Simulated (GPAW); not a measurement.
# CaCl2 (Fm-3m): the Cl K absorption edge, part 2 of 3

Aim: the near-edge shape at the Cl K edge of CaCl2 (Fm-3m), and what the core hole does to it.

GPAW 26.7.0; X-ray absorption from dipole matrix elements to empty bands, plane-wave PAW LDA.

So far. Step 2 (Ground state of the crystal): The mesh shows a gap of 4.65 eV, so the hole is first treated in a charged cell, without the excited electron. Step 3 (Spectrum without a core hole, Cl atom 2): Main maxima below 24 eV (height): 2.2 eV (1.66), 3.7 eV (2.07), 5.7 eV (1.22), 8.0 eV (1.45), 11.0 eV (0.93) and 19.1 eV (1.25). A K edge sees empty p states on the absorber.

### Step 5. Spectrum with FCH, Cl atom 2

The holes are 6.7 Å apart. In GPAW the data set carries the hole's charge, so charge=0 means a charged cell and charge=-1 a neutral one. The excited electron is left out and a uniform background balances the charge. After the field has converged, empty bands are computed with the density fixed and the dipole matrix elements are summed.

The input, xas.py:

```python
import numpy as np
from ase import Atoms
from ase.parallel import parprint, paropen
from gpaw import GPAW, PW, FermiDirac, Mixer, MixerDif, setup_paths
from gpaw.test import gen
setup_paths.insert(0, '.')
gen('Cl', name='fch1s', xcname='LDA', corehole=(1, 0, 1), write_xml=True)
from gpaw.mpi import world
world.barrier()

atoms = Atoms('Ca4Cl8',
    cell=[[0, -6.70994252, 0],
     [-6.70994252, 0, 0],
     [0, 0, -6.70994252]],
    scaled_positions=[[0, 0, 0],
     [0.5, 0, 0.5],
     [0, 0.5, 0.5],
     [0.5, 0.5, 0],
     [0.25, 0.25, 0.25],
     [0.75, 0.25, 0.75],
     [0.25, 0.75, 0.75],
     [0.75, 0.75, 0.25],
     [0.75, 0.75, 0.75],
     [0.25, 0.75, 0.25],
     [0.75, 0.25, 0.25],
     [0.25, 0.25, 0.75]],
    pbc=True)
atoms.calc = calc = GPAW(legacy_gpaw=True, mode=PW(430, force_complex_dtype=True), xc='LDA', setups={4: 'fch1s'},
    kpts={'size': (3, 3, 3), 'gamma': True}, occupations=FermiDirac(0.02),
    charge=0, mixer=Mixer(0.1, 5, 50), maxiter=150,
    convergence={'density': 0.0001, 'eigenstates': 1e-6}, txt='scf.txt')
energy = atoms.get_potential_energy() + calc.get_reference_energy()
ef = calc.get_fermi_level()
out = dict(energy=energy, fermi=ef, forces=atoms.get_forces().tolist())
parprint(f'all-electron energy {energy:.4f} eV, Fermi level {ef:.4f} eV')
ev = np.array([[calc.get_eigenvalues(k, s) for k in range(len(calc.get_ibz_k_points()))] for s in range(calc.get_number_of_spins())])
out['homo'], out['lumo'], out['counts'] = ev[ev < ef].max(), ev[ev > ef].min(), sorted(set((ev < ef).sum((0, 2)).tolist()))
out['filled'] = (ev[:, 0] < ef).sum(1).tolist()

from ase.units import Ha
from gpaw.xas import dipole_matrix_elements
nb = int(calc.get_number_of_electrons() / 2) + 182
top, nb = nb, nb + 8 + nb // 12
nscf = calc.fixed_density(kpts={'size': (4, 4, 4), 'gamma': True}, nbands=nb,
    convergence={'bands': top, 'eigenstates': 5e-3}, maxiter=60, txt='nscf.txt')
cell = atoms.cell.array
ops = [cell.T @ U.T @ np.linalg.inv(cell.T) for U in nscf.wfs.kd.symmetry.op_scc]
filled = [48]  # bands filled in the ground state, by spin
E = np.arange(-6, 34, 0.1)
fwhm = np.interp(E, [4, 25], [0.9, 3.5])
Y, X, zero, highest = 0, 0, 1e9, 1e9
for spin in range(nscf.get_number_of_spins()):
    wfs = nscf.wfs
    mine = wfs.bd.get_slice()  # this rank's bands
    A = dipole_matrix_elements(wfs.setups[4])
    eps = np.zeros((wfs.kd.nibzkpts, nb))
    d = np.zeros((3, A.shape[1], wfs.kd.nibzkpts, nb), complex)
    for kpt in wfs.kpt_u:
        if kpt.s == spin and 4 in kpt.P_ani:
            eps[kpt.k, mine] = kpt.eps_n * Ha
            d[:, :, kpt.k, mine] = (kpt.weight * wfs.nspins / 2) ** 0.5 * np.inner(A, kpt.P_ani[4])
    world.sum(eps)
    world.sum(d)
    T = np.einsum('amkn,bmkn->abkn', d, d.conj()).real
    T = sum(np.einsum('ai,ijkn,bj->abkn', R, T, R) for R in ops) / len(ops)
    empty = np.ones_like(eps, bool) & (np.arange(nb) >= filled[spin])
    zero, highest = min(zero, eps[empty].min()), min(highest, eps[:, top - 1].min())
    lines = [(eps, T, empty)] if spin == 0 else lines + [(eps, T, empty)]
for eps, T, empty in lines:
    f = np.einsum('aakn->akn', T).reshape(3, -1)
    x = eps.ravel() - zero
    w = np.interp(x, E, fwhm) / 2.35482
    g = np.exp(-0.5 * ((E[:, None] - x) / w) ** 2) / (w * (2 * np.pi) ** 0.5)
    Y = Y + (f * empty.ravel()) @ g.T
    X = X + (f * ~empty.ravel()) @ g.T
out.update(E=E.round(2).tolist(), xas=Y.tolist(), xes=X.tolist(), zero=zero, valid=highest - zero, nk=len(eps), nb=nb)
for i in range(0, len(E), 10):
    parprint(f'{E[i]:7.2f}', *(f'{v:10.3e}' for v in Y[:, i]))
import json
with paropen('out.json', 'w') as f:
    json.dump(out, f)
```

Command:

```bash
$ OMP_NUM_THREADS=1 mpirun -n 4 gpaw python xas.py
```

Numbers of over 12 decimals in the logs are rounded to 6 here.

The log of the run:

```text
Input parameters:
  convergence: {density: 0.0001,
                eigenstates: 1e-06}
  kpts: {gamma: True,
         size: (3, 3, 3)}
  maxiter: 150
  mixer: {backend: pulay,
          beta: 0.1,
          method: separate,
          nmaxold: 5,
          weight: 50}
  mode: {ecut: 430.0,
         force_complex_dtype: True,
         name: pw}
  occupations: {fixmagmom: False,
                name: fermi-dirac,
                width: 0.02}
  setups: {4: fch1s}

Initialize ...

[... PAW data sets ...]

Reference energy: -171182.619512  # eV

Spin-paired calculation

[... convergence settings ...]
Symmetries present (total): 6
  [... symmetry matrices ...]

27 k-points: 3 x 3 x 3 Monkhorst-Pack grid
6 k-points in the irreducible part of the Brillouin zone
       k-points in crystal coordinates                weights
   0:     0.00000000    0.00000000    0.00000000          1/27
   1:     0.33333333    0.00000000   -0.33333333          6/27
   2:     0.33333333    0.00000000    0.00000000          6/27
   3:     0.33333333    0.33333333   -0.33333333          6/27
   4:     0.33333333    0.33333333    0.00000000          6/27
   5:     0.33333333    0.33333333    0.33333333          2/27

Wave functions: Plane wave expansion
  Cutoff energy: 430.000 eV
  Number of coefficients (min, max): 6043, 6127
  Pulay-stress correction: 0.000000 eV/Ang^3 (de/decut=0.000000)
  Using FFTW library
  Wavefunction extrapolation:
    Improved wavefunction reuse through dual PAW basis

Occupation numbers: Fermi-Dirac:
  width: 0.0200  # eV

Eigensolver
   Davidson(niter=2)

Densities:
  Coarse grid: 35*35*35 grid
  Fine grid: 70*70*70 grid
  Total Charge: 1.000000

Density mixing:
  Method: separate
  Backend: pulay
  Linear mixing parameter: 0.1
  old densities: 5
  Width of damping distribution: 1.1
  Damping of long wavelength oscillations: 50

[... Hamiltonian set-up ...]
Number of atoms: 12
Number of atomic orbitals: 52
Number of bands in calculation: 52
Number of valence electrons: 96
Bands to converge: occupied

... initialized

Initializing position-dependent things.

Density initialized from atomic densities
Creating initial wave functions:
  52 bands from LCAO basis set

                       Ca

            Ca
         Cl       Cl
               Ca
       Cl      Cl
                     Ca
         Cl       Cl

       Cl      Cl

Atomic positions and initial magnetic moments

Positions:
   0 Ca     0.000000    0.000000    0.000000    ( 0.0000,  0.0000,  0.0000)
   1 Ca     0.000000   -3.354971   -3.354971    ( 0.0000,  0.0000,  0.0000)
   2 Ca    -3.354971    0.000000   -3.354971    ( 0.0000,  0.0000,  0.0000)
   3 Ca    -3.354971   -3.354971    0.000000    ( 0.0000,  0.0000,  0.0000)
   4 Cl    -1.677486   -1.677486   -1.677486    ( 0.0000,  0.0000,  0.0000)
   5 Cl    -1.677486   -5.032457   -5.032457    ( 0.0000,  0.0000,  0.0000)
   6 Cl    -5.032457   -1.677486   -5.032457    ( 0.0000,  0.0000,  0.0000)
   7 Cl    -5.032457   -5.032457   -1.677486    ( 0.0000,  0.0000,  0.0000)
   8 Cl    -5.032457   -5.032457   -5.032457    ( 0.0000,  0.0000,  0.0000)
   9 Cl    -5.032457   -1.677486   -1.677486    ( 0.0000,  0.0000,  0.0000)
  10 Cl    -1.677486   -5.032457   -1.677486    ( 0.0000,  0.0000,  0.0000)
  11 Cl    -1.677486   -1.677486   -5.032457    ( 0.0000,  0.0000,  0.0000)

Unit cell:
           periodic     x           y           z      points  spacing
  1. axis:    yes    0.000000   -6.709943    0.000000    35     0.1917
  2. axis:    yes   -6.709943    0.000000    0.000000    35     0.1917
  3. axis:    yes    0.000000    0.000000   -6.709943    35     0.1917

  Lengths:   6.709943   6.709943   6.709943
  Angles:   90.000000  90.000000  90.000000

Effective grid spacing dv^(1/3) = 0.1917

iter:   1   -71.714816
iter:   2   -71.623018   -1.03  -1.26
iter:   3   -71.074589   -1.43  -1.36
iter:   4   -70.944584   -1.62  -1.53
iter:   5   -70.924453   -2.71  -1.76
iter:   6   -70.920649c  -3.68  -2.26
iter:   7   -70.916426c  -3.24  -2.50
iter:   8   -70.914648c  -4.44  -2.83
iter:   9   -70.914449c  -4.91  -3.11
iter:  10   -70.914377c  -5.45  -3.29
iter:  11   -70.914380c  -6.07c -3.89
iter:  12   -70.914376c  -7.27c -3.95
iter:  13   -70.914373c  -6.76c -4.00c

Converged after 13 iterations.

Dipole moment: (0.936990, 0.936990, 0.936990) |e|*Ang

Energy contributions relative to reference atoms: (reference = -171182.619512)

Kinetic:        +22.175941
Potential:      -36.176253
External:        +0.000000
XC:             -54.939155
Entropy (-ST):   -0.000000
Local:           -1.974906
SIC:             +0.000000
--------------------------
Free energy:    -70.914373
Extrapolated:   -70.914373

Showing only first 2 kpts
 Kpt  Band  Eigenvalues  Occupancy
  0    46      2.11544    2.00000
  0    47      2.11544    2.00000
  0    48      6.26540    0.00000
  0    49      6.35016    0.00000

  1    46      1.67207    2.00000
  1    47      2.02377    2.00000
  1    48      6.92471    0.00000
[...]
Fermi level: 3.92557

Gap: 4.150 eV
Transition (v -> c):
  (s=0, k=0, n=47, [0.00, 0.00, 0.00]) -> (s=0, k=0, n=48, [0.00, 0.00, 0.00])
No difference between direct/indirect transitions

Forces in eV/Ang:
  0 Ca    0.85853    0.85853    0.85853
  1 Ca    0.85853   -0.85853   -0.85853
  2 Ca   -0.85853    0.85853   -0.85853
  3 Ca   -0.85853   -0.85853    0.85853
  4 Cl    0.00001    0.00001    0.00001
  5 Cl    0.00001   -0.00001   -0.00001
  6 Cl   -0.00001    0.00001   -0.00001
  7 Cl   -0.00001   -0.00001    0.00001
  8 Cl   -0.00001   -0.00001   -0.00001
  9 Cl   -0.00001    0.00001    0.00001
 10 Cl    0.00001   -0.00001    0.00001
 11 Cl    0.00001    0.00001   -0.00001
Scalar-relativistic atomic LDA calculation for Cl (Chlorine, Z=17)
Core hole in 1s state (1s occupation: 1.0)
450 radial gridpoints.
|------------------------------------------------|
|------------------------------------------------|
[... the atom generator's iteration count ...]

Energy contributions:
-------------------------
Kinetic:     +356.732518
XC:           -22.239746
Potential:   -690.338691
-------------------------
Total:       -355.845919

state      eigenvalue         ekin         rmax
-----------------------------------------------
1s^1.0 :  -107.726002   141.772241        0.059
2s^2.0 :   -10.972790    23.767707        0.349
2p^6.0 :    -8.968435    23.615349        0.282
3s^2.0 :    -1.303438     4.240034        1.185
3p^5.0 :    -0.820961     3.450540        1.257
-----------------------------------------------
(units: Bohr and Hartree)

Generating PAW setup
Kinetic energy of the core from tauc = 331.998599
Cutoffs:
rc(s)=1.500
rc(p)=1.500
rc(d)=1.500
rc(vbar)=1.350
rc(comp)=1.500
rc(nct)=1.500

Kinetic energy of the core states: 330.999752
Charge: 1.0
Core electrons: 9.0
Valence electrons: 7.0
Pseudo-core charge: 0.090694
Shape function alpha=4.444
Pseudo-electron charge 7.494753
state    eigenvalue         norm
--------------------------------
3s(2) :    -1.303438     1.198160
*s    :    -0.303438
3p(5) :    -0.820961     1.001548
*p    :     0.179039
*d    :     0.000000
--------------------------------

Diagonalizing with gridspacing h=0.050

state   all-electron     PAW
-------------------------------
3s:      -1.303438    -1.304343
3p:      -0.820961    -0.822054
*d:                   -0.151956
*f:                   -0.015229
-------------------------------
all-electron energy -171253.5339 eV, Fermi level 3.9256 eV
[...]
31.00  1.797e-06  1.797e-06  1.797e-06
  32.00  1.846e-06  1.846e-06  1.846e-06
  33.00  1.735e-06  1.735e-06  1.735e-06
```

Elapsed: 91 s, on 4 MPI ranks of Intel Xeon Platinum 8488C (Sapphire Rapids), shared host; peak memory 0.44 GiB; 6 min of CPU time.

The Cl K spectrum, Cl atom 2, full core hole (charged cell) (energy from the lowest empty level; intensity scaled to a mean of 1 over the first 20 eV):

| E (eV) | intensity |
| --- | --- |
| -2.0 | 0.00 |
| -1.5 | 0.00 |
| -1.0 | 0.00 |
| -0.5 | 0.01 |
| 0.0 | 0.10 |
| 0.5 | 0.44 |
| 1.0 | 0.85 |
| 1.5 | 2.08 |
| 2.0 | 2.43 |
| 2.5 | 1.14 |
| 3.0 | 1.07 |
| 3.5 | 1.51 |
| 4.0 | 1.02 |
| 4.5 | 0.61 |
| 5.0 | 0.75 |
| 5.5 | 1.09 |
| 6.0 | 1.03 |
| 6.5 | 0.89 |
| 7.0 | 1.03 |
| 7.5 | 1.22 |
| 8.0 | 1.25 |
| 8.5 | 1.05 |
| 9.0 | 0.83 |
| 9.5 | 0.77 |
| 10.0 | 0.75 |
| 10.5 | 0.70 |
| 11.0 | 0.63 |
| 11.5 | 0.57 |
| 12.0 | 0.56 |
| 12.5 | 0.62 |
| 13.0 | 0.72 |
| 13.5 | 0.80 |
| 14.0 | 0.82 |
| 14.5 | 0.83 |
| 15.0 | 0.87 |
| 15.5 | 0.94 |
| 16.0 | 1.03 |
| 16.5 | 1.11 |
| 17.0 | 1.17 |
| 17.5 | 1.22 |
| 18.0 | 1.26 |
| 18.5 | 1.26 |
| 19.0 | 1.23 |
| 19.5 | 1.14 |
| 20.0 | 1.05 |
| 20.5 | 0.98 |
| 21.0 | 0.95 |
| 21.5 | 0.95 |
| 22.0 | 0.96 |
| 22.5 | 0.97 |
| 23.0 | 0.97 |
| 23.5 | 0.94 |
| 24.0 | 0.90 |
| 24.5 | 0.85 |
| 25.0 | 0.79 |
| 25.5 | 0.75 |
| 26.0 | 0.73 |
| 26.5 | 0.73 |
| 27.0 | 0.74 |
| 27.5 | 0.76 |
| 28.0 | 0.79 |

Main maxima below 24 eV (height): 1.8 eV (2.62), 3.5 eV (1.51), 5.7 eV (1.12), 7.8 eV (1.27) and 18.3 eV (1.27). 

The hole costs E(hole) − E(ground) = 2821.14 eV, and the lowest empty level of the hole cell on the spectrum's mesh lies at 6.27 eV, which puts the zero at 2827.41 eV. One term is added: -17.80 eV, since the hole is spin-paired here and a spin-polarised one costs that much less in the free atom (computed apart). The photon energy is then 2809.61 eV. The functional and the charged cell's background leave an error in such absolute values: in the free atom LDA prices this hole 9.7 eV below PBE (computed apart), and PBE is itself good to a few eV.

### Step 6. Excitation energy, Cl atom 2

With the excited electron kept in the cell the system stays neutral, and the energy difference is an excitation energy by itself. In a small cell that electron takes up a good share of the lowest empty band, or all of one, which shifts the value from the true onset.

Changed against the first core-hole run: core hole to XCH, with the smearing that suits a partly filled band.

The input, scf.py:

```python
import numpy as np
from ase import Atoms
from ase.parallel import parprint, paropen
from gpaw import GPAW, PW, FermiDirac, Mixer, MixerDif, setup_paths
from gpaw.test import gen
setup_paths.insert(0, '.')
gen('Cl', name='fch1s', xcname='LDA', corehole=(1, 0, 1), write_xml=True)
from gpaw.mpi import world
world.barrier()

atoms = Atoms('Ca4Cl8',
    cell=[[0, -6.70994252, 0],
     [-6.70994252, 0, 0],
     [0, 0, -6.70994252]],
    scaled_positions=[[0, 0, 0],
     [0.5, 0, 0.5],
     [0, 0.5, 0.5],
     [0.5, 0.5, 0],
     [0.25, 0.25, 0.25],
     [0.75, 0.25, 0.75],
     [0.25, 0.75, 0.75],
     [0.75, 0.75, 0.25],
     [0.75, 0.75, 0.75],
     [0.25, 0.75, 0.25],
     [0.75, 0.25, 0.25],
     [0.25, 0.25, 0.75]],
    pbc=True)
atoms.calc = calc = GPAW(legacy_gpaw=True, mode=PW(430, force_complex_dtype=True), xc='LDA', setups={4: 'fch1s'},
    kpts={'size': (3, 3, 3), 'gamma': True}, occupations=FermiDirac(0.04),
    charge=-1, mixer=Mixer(0.1, 5, 50), maxiter=150,
    convergence={'density': 0.0001, 'eigenstates': 1e-6}, txt='scf.txt')
energy = atoms.get_potential_energy() + calc.get_reference_energy()
ef = calc.get_fermi_level()
out = dict(energy=energy, fermi=ef, forces=atoms.get_forces().tolist())
parprint(f'all-electron energy {energy:.4f} eV, Fermi level {ef:.4f} eV')
ev = np.array([[calc.get_eigenvalues(k, s) for k in range(len(calc.get_ibz_k_points()))] for s in range(calc.get_number_of_spins())])
out['homo'], out['lumo'], out['counts'] = ev[ev < ef].max(), ev[ev > ef].min(), sorted(set((ev < ef).sum((0, 2)).tolist()))
out['filled'] = (ev[:, 0] < ef).sum(1).tolist()
import json
with paropen('out.json', 'w') as f:
    json.dump(out, f)
```

Command:

```bash
$ OMP_NUM_THREADS=1 mpirun -n 4 gpaw python scf.py
```

The log of the run:

```text
Input parameters:
  charge: -1
  convergence: {density: 0.0001,
                eigenstates: 1e-06}
  kpts: {gamma: True,
         size: (3, 3, 3)}
  maxiter: 150
  mixer: {backend: pulay,
          beta: 0.1,
          method: separate,
          nmaxold: 5,
          weight: 50}
  mode: {ecut: 430.0,
         force_complex_dtype: True,
         name: pw}
  occupations: {fixmagmom: False,
[...]
3s(2) :    -1.303438     1.198160
*s    :    -0.303438
3p(5) :    -0.820961     1.001548
*p    :     0.179039
*d    :     0.000000
--------------------------------

Diagonalizing with gridspacing h=0.050

state   all-electron     PAW
-------------------------------
3s:      -1.303438    -1.304343
3p:      -0.820961    -0.822054
*d:                   -0.151956
*f:                   -0.015229
-------------------------------
all-electron energy -171247.0021 eV, Fermi level 6.7201 eV
[key lines of the parts left out:]
Converged after 47 iterations.
Dipole moment: (0.767605, 0.767605, 0.767605) |e|*Ang
Free energy:    -64.396201
Fermi level: 6.72011
```

Wall time 32 s (4 MPI ranks); peak memory 0.23 GiB; 2.1 min of CPU time.

The total-energy difference is 2827.68 eV. With the free-atom term of -17.80 eV for this edge, the photon energy is 2809.88 eV.

(Part 2 of 3 ends here.)

[Banner, clock and machine lines of the logs are left out without a mark of their own.]

[Logs are printed without paths, hosts, clocks, repeated set-up lines and the standing remarks that a program may print on its own settings, such as how far it seeks lower states.]

[Hosts, paths, dates, database ids (printed as entryN), source tags and the programs' standing remarks are cut or masked in the printed files.]

[Lists of maxima count a maximum above −3 eV only where it reaches 4 % of the highest in the window and stands out from its surroundings by 2 % of it (1.5 % where it reaches 55 %); shoulders and weaker maxima are passed over, and of the rest the first, up to two pre-edge ones and the few strongest are named.]
